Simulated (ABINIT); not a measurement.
# Beyond one shot: Rb2Te (Fm-3m), part 2 of 3

How far does self-consistency move the gap of Rb2Te (Fm-3m)?

ABINIT 10.8.3; LDA and many-body steps on it, plane waves. Known limits of the many-body steps: not at the basis limit; no spin-orbit coupling; coarse k mesh.

So far. Step 5 (evGW0, cycle 1): Against G0W0 in ABINIT (2×2×2 mesh, 166 bands, screening to 106.1 eV, Godby-Needs plasmon pole), the gap moves by +0.289 eV. This first cycle still uses the starting levels; it takes the full correction, at all points of the mesh, and its linearised value is 2.914 eV. Step 6 (evGW0, cycle 2): Against the cycle before, the gap moves by −0.115 eV.

### Step 7. evGW0, cycle 3

Level of this step: evGW0 on LDA, plane waves, norm-conserving pseudopotentials (ABINIT).

Input file run.abi:

```
acell 3*1.0 Angstrom
rprim 
  0.000000000000 4.281104429000 4.281104429000
  4.281104429000 0.000000000000 4.281104429000
  4.281104429000 4.281104429000 -0.000000000000
ntypat 2
znucl 37 52
natom 3
typat 1 1 2
xred 
  0.250000000000 0.250000000000 0.250000000000
  0.750000000000 0.750000000000 0.750000000000
  0.000000000000 0.000000000000 0.000000000000
pp_dirpath "pseudos"
pseudos "Rb.upf, Te.upf"
ecut 39
ngkpt 2 2 2
nshiftk 1
shiftk 0 0 0
kptopt 1
chksymbreak 0
istwfk *1
occopt 1
irdwfk 1
optdriver 4
nband 166
gwcalctyp 10
ecutsigx 39
symsigma 1
nkptgw 3
kptgw 
  0.0000000000 0.0000000000 0.0000000000
  0.5000000000 0.0000000000 0.0000000000
  0.5000000000 0.5000000000 0.0000000000
bdgw 
  12 27
  12 27
  12 27
ecuteps 3.9
irdscr 1
ppmodel 1
irdqps 1
indata_prefix "in"
outdata_prefix "out"
tmpdata_prefix "tmp"
```

Run with:

```sh
> OMP_NUM_THREADS=1 mpirun -n 8 abinit run.abi > log
```

The program printed:

```text
.Version 10.8.3 of ABINIT. v10.8.2 released Aug 2026.

 Symmetries : space group Fm -3 m (#225); Bravais cF (face-center cubic)
[... echo of the input left out ...]
== DATASET  1 ==================================================================
-   mpi_nproc: 8, omp_nthreads: 1 (-1 if OMP is not activated)

--- !DatasetInfo
iteration_state: {dtset: 1, }
dimensions: {natom: 3, nkpt: 3, mband: 166, nsppol: 1, nspinor: 1, nspden: 1, mpw: 12339, }
cutoff_energies: {ecut:  39.0, pawecutdg:  -1.0, }
[...]
Convergence of QP corrections
 >>>>> For spin  1 <<<<<
.  kptgw no:  1; Maximum DeltaE = (   0.000   0.000) for band index:  7
.  kptgw no:  2; Maximum DeltaE = (   0.005   0.000) for band index:  7
.  kptgw no:  3; Maximum DeltaE = (  -0.008  -0.002) for band index: 13

== END DATASET(S) ==============================================================
================================================================================

 -outvars: echo values of variables after computation  --------
           etotal      0.0000000000E+00
            nband         166
             nkpt           3
          spgroup         225
 [... the other variables as echoed above ...]

 Calculation completed.
```

Run time: 67 s. Hardware: 8 MPI ranks of Arm Neoverse N1, shared host; peak memory 5.4 GiB.

This step gave:

```
quasiparticle gap on the points computed              : 3.101 eV
gap of the density functional on the mesh             : 1.648 eV
k of the valence top                                  : 0.5, 0.5, 0
k of the conduction bottom                            : 0, 0, 0
least direct quasiparticle gap on the computed points : 3.305 eV
```

Against the cycle before, the gap moves by +0.013 eV.

### Step 8. evGW0, cycle 4

run.abi is that of step 7.

The program printed:

```text
.Version 10.8.3 of ABINIT. v10.8.2 released Aug 2026.

 Symmetries : space group Fm -3 m (#225); Bravais cF (face-center cubic)
[... echo of the input left out ...]
== DATASET  1 ==================================================================
-   mpi_nproc: 8, omp_nthreads: 1 (-1 if OMP is not activated)

--- !DatasetInfo
iteration_state: {dtset: 1, }
dimensions: {natom: 3, nkpt: 3, mband: 166, nsppol: 1, nspinor: 1, nspden: 1, mpw: 12339, }
cutoff_energies: {ecut:  39.0, pawecutdg:  -1.0, }
[...]
Convergence of QP corrections
 >>>>> For spin  1 <<<<<
.  kptgw no:  1; Maximum DeltaE = (   0.000   0.000) for band index:  7
.  kptgw no:  2; Maximum DeltaE = (   0.005   0.000) for band index:  7
.  kptgw no:  3; Maximum DeltaE = (   0.001  -0.002) for band index: 13

== END DATASET(S) ==============================================================
================================================================================

 -outvars: echo values of variables after computation  --------
           etotal      0.0000000000E+00
            nband         166
             nkpt           3
          spgroup         225
 [... the other variables as echoed above ...]

 Calculation completed.
```

Run time: 67 s. Hardware: 8 MPI ranks; peak memory 5.4 GiB; 8.9 min of CPU time.

Numbers from this step:

- quasiparticle gap on the points computed: 3.096 eV
- gap of the density functional on the mesh: 1.648 eV
- k of the valence top: 0.5, 0.5, 0
- k of the conduction bottom: 0, 0, 0
- least direct quasiparticle gap on the computed points: 3.300 eV

Against the cycle before, the gap moves by −0.005 eV.

### Step 9. Screening, 2×2×2 mesh, 166 bands, screening to 106.1 eV

This step: RPA screening on LDA, plane waves, norm-conserving pseudopotentials.

run.abi: that of step 8 with these lines changed.

```diff
@@ -24,20 +24,13 @@
 irdwfk 1
-optdriver 4
+optdriver 3
 nband 166
+ecuteps 3.9
+inclvkb 2
+awtr 1
+symchi 1
 gwcalctyp 10
-ecutsigx 39
-symsigma 1
-nkptgw 3
-kptgw 
-  0.0000000000 0.0000000000 0.0000000000
-  0.5000000000 0.0000000000 0.0000000000
-  0.5000000000 0.5000000000 0.0000000000
-bdgw 
-  12 27
-  12 27
-  12 27
-ecuteps 3.9
-irdscr 1
-ppmodel 1
-irdqps 1
+mbpt_sciss 1.435 eV
+nqptdm 1
+qptdm 
+  0 0 0
 indata_prefix "in"
```

The program printed:

```text
.Version 10.8.3 of ABINIT. v10.8.2 released Aug 2026.

 Symmetries : space group Fm -3 m (#225); Bravais cF (face-center cubic)
[... echo of the input left out ...]
== DATASET  1 ==================================================================
-   mpi_nproc: 8, omp_nthreads: 1 (-1 if OMP is not activated)

--- !DatasetInfo
iteration_state: {dtset: 1, }
dimensions: {natom: 3, nkpt: 3, mband: 166, nsppol: 1, nspinor: 1, nspden: 1, mpw: 12339, }
cutoff_energies: {ecut:  39.0, pawecutdg:  -1.0, }
electrons: {nelect:   4.20000000E+01, charge:   0.00000000E+00, occopt:   1.00000000E+00, tsmear:   1.00000000E-02, }

 SCREENING: Calculation of the susceptibility and dielectric matrices

 Based on a program developped by R.W. Godby, V. Olevano, G. Onida, and L. Reining.
 Incorporated in ABINIT by V. Olevano, G.-M. Rignanese, and M. Torrent.
.Using double precision arithmetic ; gwpc =  8

[... cell and pseudopotentials left out ...]
--------------------------------------------------------------------------------

 ==== K-mesh for the wavefunctions ====
 Number of points in the irreducible wedge :     3
[... list of points left out ...]
 Together with 48 symmetry operations and time-reversal symmetry
 yields     8 points in the full Brillouin Zone.

 ==== Q-mesh for the screening function ====
 Number of points in the irreducible wedge :     3
[... list of points left out ...]
 Together with 48 symmetry operations and time-reversal symmetry
 yields     8 points in the full Brillouin Zone.

 setmesh: FFT mesh size selected  =    45x   45x   45
          total number of points  =        91125

 vcoul_init : cutoff-mode = AUXILIARY_FUNCTION
 q-points for optical limit:   1
     1)      0.000010    0.000020    0.000030

 Dielectric matrix will be calculated only for some
 selected q points provided by the user through the input variables
 nqptdm and qptdm

- screening: taking advantage of time-reversal symmetry
- Maximum band index for partially occupied states nbvw = 21
- Remaining bands to be divided among processors   nbcw = 145
- Number of bands treated by each node ~18

 rdqps: reading QP wavefunctions of the previous step
        looking for file in_QPS
 file not found, 1st iteration initialized with KS eigenelements

 screening : performing a first self-consistency
 update of the energies in W by a scissor operator
 applying a scissor operator of [eV] :   1.435

 Number of electrons calculated from density =   42.0000; Expected =   42.0000
 average of density, n =  0.039660
 r_s =    1.8191
 omega_plasma =   19.2103 [eV]

 calculating chi0 at frequencies [eV] :
  1    0.000000E+00    0.000000E+00
  2    0.000000E+00    1.921026E+01

--------------------------------------------------------------------------------
  q-point number  1        q = ( 0.000000, 0.000000, 0.000000) [r.l.u.]
--------------------------------------------------------------------------------
[... chi0 elements left out ...]
 For q-point:  0.000010 0.000020 0.000030
  dielectric constant =   3.5889
  dielectric constant without local fields =   4.3413

  Average fulfillment of the sum rule on Im[epsilon] for q-point    1 :     63.47  [%]
[... wings left out ...]
== END DATASET(S) ==============================================================
================================================================================

 -outvars: echo values of variables after computation  --------
           etotal      0.0000000000E+00
            nband         166
             nkpt           3
          spgroup         225
 [... the other variables as echoed above ...]

 Calculation completed.
```

Wall time 20 s (8 MPI ranks); peak memory 2.8 GiB.

Numbers from this step:

```
ε∞ with local fields, on this mesh, along the program's q direction : 3.589
the same without local fields                                       : 4.341
plasma frequency                                                    : 19.21 eV
plane waves in the screening matrix                                 : 387
```

This screening uses the functional's bands under a rigid shift, the mean opening of the cycle before.

### Step 10. Screening, 2×2×2 mesh, 166 bands, screening to 106.1 eV

This step: RPA screening on LDA from quasiparticle energies, plane waves, norm-conserving pseudopotentials.

run.abi: that of step 9 with these lines changed.

```diff
@@ -30,7 +30,8 @@
 symchi 1
+irdqps 1
 gwcalctyp 10
-mbpt_sciss 1.435 eV
-nqptdm 1
+nqptdm 2
 qptdm 
-  0 0 0
+  0.5000000000 0.0000000000 0.0000000000
+  0.5000000000 0.5000000000 0.0000000000
 indata_prefix "in"
```

Input file mrgscr.stdin:

```
2
merged
q0_SCR
out_SCR
1
```

Run with:

```sh
> OMP_NUM_THREADS=1 mpirun -n 8 abinit run.abi > log; mrgscr < mrgscr.stdin
```

The program printed:

```text
.Version 10.8.3 of ABINIT. v10.8.2 released Aug 2026.

 Symmetries : space group Fm -3 m (#225); Bravais cF (face-center cubic)
[... echo of the input left out ...]
== DATASET  1 ==================================================================
-   mpi_nproc: 8, omp_nthreads: 1 (-1 if OMP is not activated)

--- !DatasetInfo
iteration_state: {dtset: 1, }
dimensions: {natom: 3, nkpt: 3, mband: 166, nsppol: 1, nspinor: 1, nspden: 1, mpw: 12339, }
cutoff_energies: {ecut:  39.0, pawecutdg:  -1.0, }
[...]
q-point number  2        q = ( 0.500000, 0.500000, 0.000000) [r.l.u.]
--------------------------------------------------------------------------------
[... chi0 elements left out ...]
  Average fulfillment of the sum rule on Im[epsilon] for q-point    3 :     68.17  [%]

== END DATASET(S) ==============================================================
================================================================================

 -outvars: echo values of variables after computation  --------
           etotal      0.0000000000E+00
            nband         166
             nkpt           3
          spgroup         225
 [... the other variables as echoed above ...]

 Calculation completed.
```

Run time: 17 s. Hardware: 8 MPI ranks; peak memory 2.5 GiB.

Numbers from this step:

* plasma frequency: 19.21 eV
* plane waves in the screening matrix: 387

This screening reads the quasiparticle levels of the cycle before.

### Step 11. evGW, cycle 1

This step: evGW on LDA, plane waves, norm-conserving pseudopotentials.

run.abi: that of step 10 with these lines changed.

```diff
@@ -24,14 +24,20 @@
 irdwfk 1
-optdriver 3
+optdriver 4
 nband 166
-ecuteps 3.9
-inclvkb 2
-awtr 1
-symchi 1
-irdqps 1
 gwcalctyp 10
-nqptdm 2
-qptdm 
+ecutsigx 39
+symsigma 1
+nkptgw 3
+kptgw 
+  0.0000000000 0.0000000000 0.0000000000
   0.5000000000 0.0000000000 0.0000000000
   0.5000000000 0.5000000000 0.0000000000
+bdgw 
+  12 27
+  12 27
+  12 27
+ecuteps 3.9
+irdscr 1
+ppmodel 1
+irdqps 1
 indata_prefix "in"
```

Run with:

```sh
> OMP_NUM_THREADS=1 mpirun -n 8 abinit run.abi > log
```

The program printed:

```text
.Version 10.8.3 of ABINIT. v10.8.2 released Aug 2026.

 Symmetries : space group Fm -3 m (#225); Bravais cF (face-center cubic)
[... echo of the input left out ...]
== DATASET  1 ==================================================================
-   mpi_nproc: 8, omp_nthreads: 1 (-1 if OMP is not activated)

--- !DatasetInfo
iteration_state: {dtset: 1, }
dimensions: {natom: 3, nkpt: 3, mband: 166, nsppol: 1, nspinor: 1, nspden: 1, mpw: 12339, }
cutoff_energies: {ecut:  39.0, pawecutdg:  -1.0, }
[...]
Convergence of QP corrections
 >>>>> For spin  1 <<<<<
.  kptgw no:  1; Maximum DeltaE = (   0.000   0.000) for band index:  7
.  kptgw no:  2; Maximum DeltaE = (   0.173   0.000) for band index:  7
.  kptgw no:  3; Maximum DeltaE = (   0.165  -0.000) for band index:  7

== END DATASET(S) ==============================================================
================================================================================

 -outvars: echo values of variables after computation  --------
           etotal      0.0000000000E+00
            nband         166
             nkpt           3
          spgroup         225
 [... the other variables as echoed above ...]

 Calculation completed.
```

Run time: 66 s. Hardware: 8 MPI ranks; peak memory 5.4 GiB; 8.8 min of CPU time.

Numbers from this step:

| Item | Value |
| --- | --- |
| quasiparticle gap on the points computed | 3.434 eV |
| gap of the density functional on the mesh | 1.648 eV |
| k of the valence top | 0.5, 0.5, 0 |
| k of the conduction bottom | 0, 0, 0 |
| least direct quasiparticle gap on the computed points | 3.637 eV |

Against G0W0 in ABINIT (2×2×2 mesh, 166 bands, screening to 106.1 eV, Godby-Needs plasmon pole), the gap moves by +0.520 eV.

### Step 12. Screening, 2×2×2 mesh, 166 bands, screening to 106.1 eV

This step: RPA screening on LDA, plane waves, norm-conserving pseudopotentials.

run.abi: that of step 11 with these lines changed.

```diff
@@ -24,20 +24,13 @@
 irdwfk 1
-optdriver 4
+optdriver 3
 nband 166
+ecuteps 3.9
+inclvkb 2
+awtr 1
+symchi 1
 gwcalctyp 10
-ecutsigx 39
-symsigma 1
-nkptgw 3
-kptgw 
-  0.0000000000 0.0000000000 0.0000000000
-  0.5000000000 0.0000000000 0.0000000000
-  0.5000000000 0.5000000000 0.0000000000
-bdgw 
-  12 27
-  12 27
-  12 27
-ecuteps 3.9
-irdscr 1
-ppmodel 1
-irdqps 1
+mbpt_sciss 1.783 eV
+nqptdm 1
+qptdm 
+  0 0 0
 indata_prefix "in"
```

The program printed:

```text
.Version 10.8.3 of ABINIT. v10.8.2 released Aug 2026.

 Symmetries : space group Fm -3 m (#225); Bravais cF (face-center cubic)
[... echo of the input left out ...]
== DATASET  1 ==================================================================
-   mpi_nproc: 8, omp_nthreads: 1 (-1 if OMP is not activated)

--- !DatasetInfo
iteration_state: {dtset: 1, }
dimensions: {natom: 3, nkpt: 3, mband: 166, nsppol: 1, nspinor: 1, nspden: 1, mpw: 12339, }
cutoff_energies: {ecut:  39.0, pawecutdg:  -1.0, }
[...]
[... chi0 elements left out ...]
 For q-point:  0.000010 0.000020 0.000030
  dielectric constant =   3.4423
  dielectric constant without local fields =   4.1363

  Average fulfillment of the sum rule on Im[epsilon] for q-point    1 :     64.25  [%]
[... wings left out ...]
== END DATASET(S) ==============================================================
================================================================================

 -outvars: echo values of variables after computation  --------
           etotal      0.0000000000E+00
            nband         166
             nkpt           3
          spgroup         225
 [... the other variables as echoed above ...]

 Calculation completed.
```

It took 20 s on 8 MPI ranks; peak memory 2.8 GiB; 2.7 min of CPU time.

This step gave:

- ε∞ with local fields, on this mesh, along the program's q direction: 3.442
- the same without local fields: 4.136
- plasma frequency: 19.21 eV
- plane waves in the screening matrix: 387

This screening uses the functional's bands under a rigid shift, the mean opening of the cycle before.

### Step 13. Screening, 2×2×2 mesh, 166 bands, screening to 106.1 eV

This step: RPA screening on LDA from quasiparticle energies, plane waves, norm-conserving pseudopotentials.

run.abi: that of step 12 with these lines changed.

```diff
@@ -30,7 +30,8 @@
 symchi 1
+irdqps 1
 gwcalctyp 10
-mbpt_sciss 1.783 eV
-nqptdm 1
+nqptdm 2
 qptdm 
-  0 0 0
+  0.5000000000 0.0000000000 0.0000000000
+  0.5000000000 0.5000000000 0.0000000000
 indata_prefix "in"
```

mrgscr.stdin is that of step 10.

Run with:

```sh
> OMP_NUM_THREADS=1 mpirun -n 8 abinit run.abi > log; mrgscr < mrgscr.stdin
```

The program printed:

```text
.Version 10.8.3 of ABINIT. v10.8.2 released Aug 2026.

 Symmetries : space group Fm -3 m (#225); Bravais cF (face-center cubic)
[... echo of the input left out ...]
== DATASET  1 ==================================================================
-   mpi_nproc: 8, omp_nthreads: 1 (-1 if OMP is not activated)

--- !DatasetInfo
iteration_state: {dtset: 1, }
dimensions: {natom: 3, nkpt: 3, mband: 166, nsppol: 1, nspinor: 1, nspden: 1, mpw: 12339, }
cutoff_energies: {ecut:  39.0, pawecutdg:  -1.0, }
[...]
q-point number  2        q = ( 0.500000, 0.500000, 0.000000) [r.l.u.]
--------------------------------------------------------------------------------
[... chi0 elements left out ...]
  Average fulfillment of the sum rule on Im[epsilon] for q-point    3 :     68.88  [%]

== END DATASET(S) ==============================================================
================================================================================

 -outvars: echo values of variables after computation  --------
           etotal      0.0000000000E+00
            nband         166
             nkpt           3
          spgroup         225
 [... the other variables as echoed above ...]

 Calculation completed.
```

The job ended after 17 s (8 MPI ranks; peak memory 2.5 GiB; 2.2 min of CPU time).

This step gave:

| Property | Result |
| --- | --- |
| plasma frequency | 19.21 eV |
| plane waves in the screening matrix | 387 |

This screening reads the quasiparticle levels of the cycle before.

### Step 14. evGW, cycle 2

This step: evGW on LDA, plane waves, norm-conserving pseudopotentials.

run.abi: that of step 13 with these lines changed.

```diff
@@ -24,14 +24,20 @@
 irdwfk 1
-optdriver 3
+optdriver 4
 nband 166
-ecuteps 3.9
-inclvkb 2
-awtr 1
-symchi 1
-irdqps 1
 gwcalctyp 10
-nqptdm 2
-qptdm 
+ecutsigx 39
+symsigma 1
+nkptgw 3
+kptgw 
+  0.0000000000 0.0000000000 0.0000000000
   0.5000000000 0.0000000000 0.0000000000
   0.5000000000 0.5000000000 0.0000000000
+bdgw 
+  12 27
+  12 27
+  12 27
+ecuteps 3.9
+irdscr 1
+ppmodel 1
+irdqps 1
 indata_prefix "in"
```

Run with:

```sh
> OMP_NUM_THREADS=1 mpirun -n 8 abinit run.abi > log
```

The program printed:

```text
.Version 10.8.3 of ABINIT. v10.8.2 released Aug 2026.

 Symmetries : space group Fm -3 m (#225); Bravais cF (face-center cubic)
[... echo of the input left out ...]
== DATASET  1 ==================================================================
-   mpi_nproc: 8, omp_nthreads: 1 (-1 if OMP is not activated)

--- !DatasetInfo
iteration_state: {dtset: 1, }
dimensions: {natom: 3, nkpt: 3, mband: 166, nsppol: 1, nspinor: 1, nspden: 1, mpw: 12339, }
cutoff_energies: {ecut:  39.0, pawecutdg:  -1.0, }
[...]
Convergence of QP corrections
 >>>>> For spin  1 <<<<<
.  kptgw no:  1; Maximum DeltaE = (   0.000   0.000) for band index:  4
.  kptgw no:  2; Maximum DeltaE = (  -0.045   0.000) for band index:  1
.  kptgw no:  3; Maximum DeltaE = (  -0.018  -0.000) for band index:  3

== END DATASET(S) ==============================================================
================================================================================

 -outvars: echo values of variables after computation  --------
           etotal      0.0000000000E+00
            nband         166
             nkpt           3
          spgroup         225
 [... the other variables as echoed above ...]

 Calculation completed.
```

It took 67 s on 8 MPI ranks; peak memory 5.4 GiB; 8.9 min of CPU time.

This step gave:

* quasiparticle gap on the points computed: 3.481 eV
* gap of the density functional on the mesh: 1.648 eV
* k of the valence top: 0.5, 0.5, 0
* k of the conduction bottom: 0, 0, 0
* least direct quasiparticle gap on the computed points: 3.684 eV

Against the cycle before, the gap moves by +0.047 eV.

(Continued in part 3 of 3.)

[Paths, hosts, dates, memory and timing lines, banners, echoed tables and standing remarks are left out of the program output.]

[Logs are printed without paths, hosts, clocks, repeated set-up lines and the standing remarks that a program may print on its own settings, such as how far it seeks lower states.]

[Runs of the session that timed out or met a known fault of the program may be left out.]

[Hosts, paths, dates, database ids (printed as entryN), source tags and the programs' standing remarks are cut or masked in the printed files.]

[G0W0 gaps are taken among the corrected bands and points alone; a level outside them can change the order at an edge.]

[Where the unnamed code stands beside ABINIT at settings called matched, ABINIT's density can come from a denser mesh and the files from another edition; pairs whose starting gaps differed by over 0.03 eV were left out, so agreement reads better than it is.]
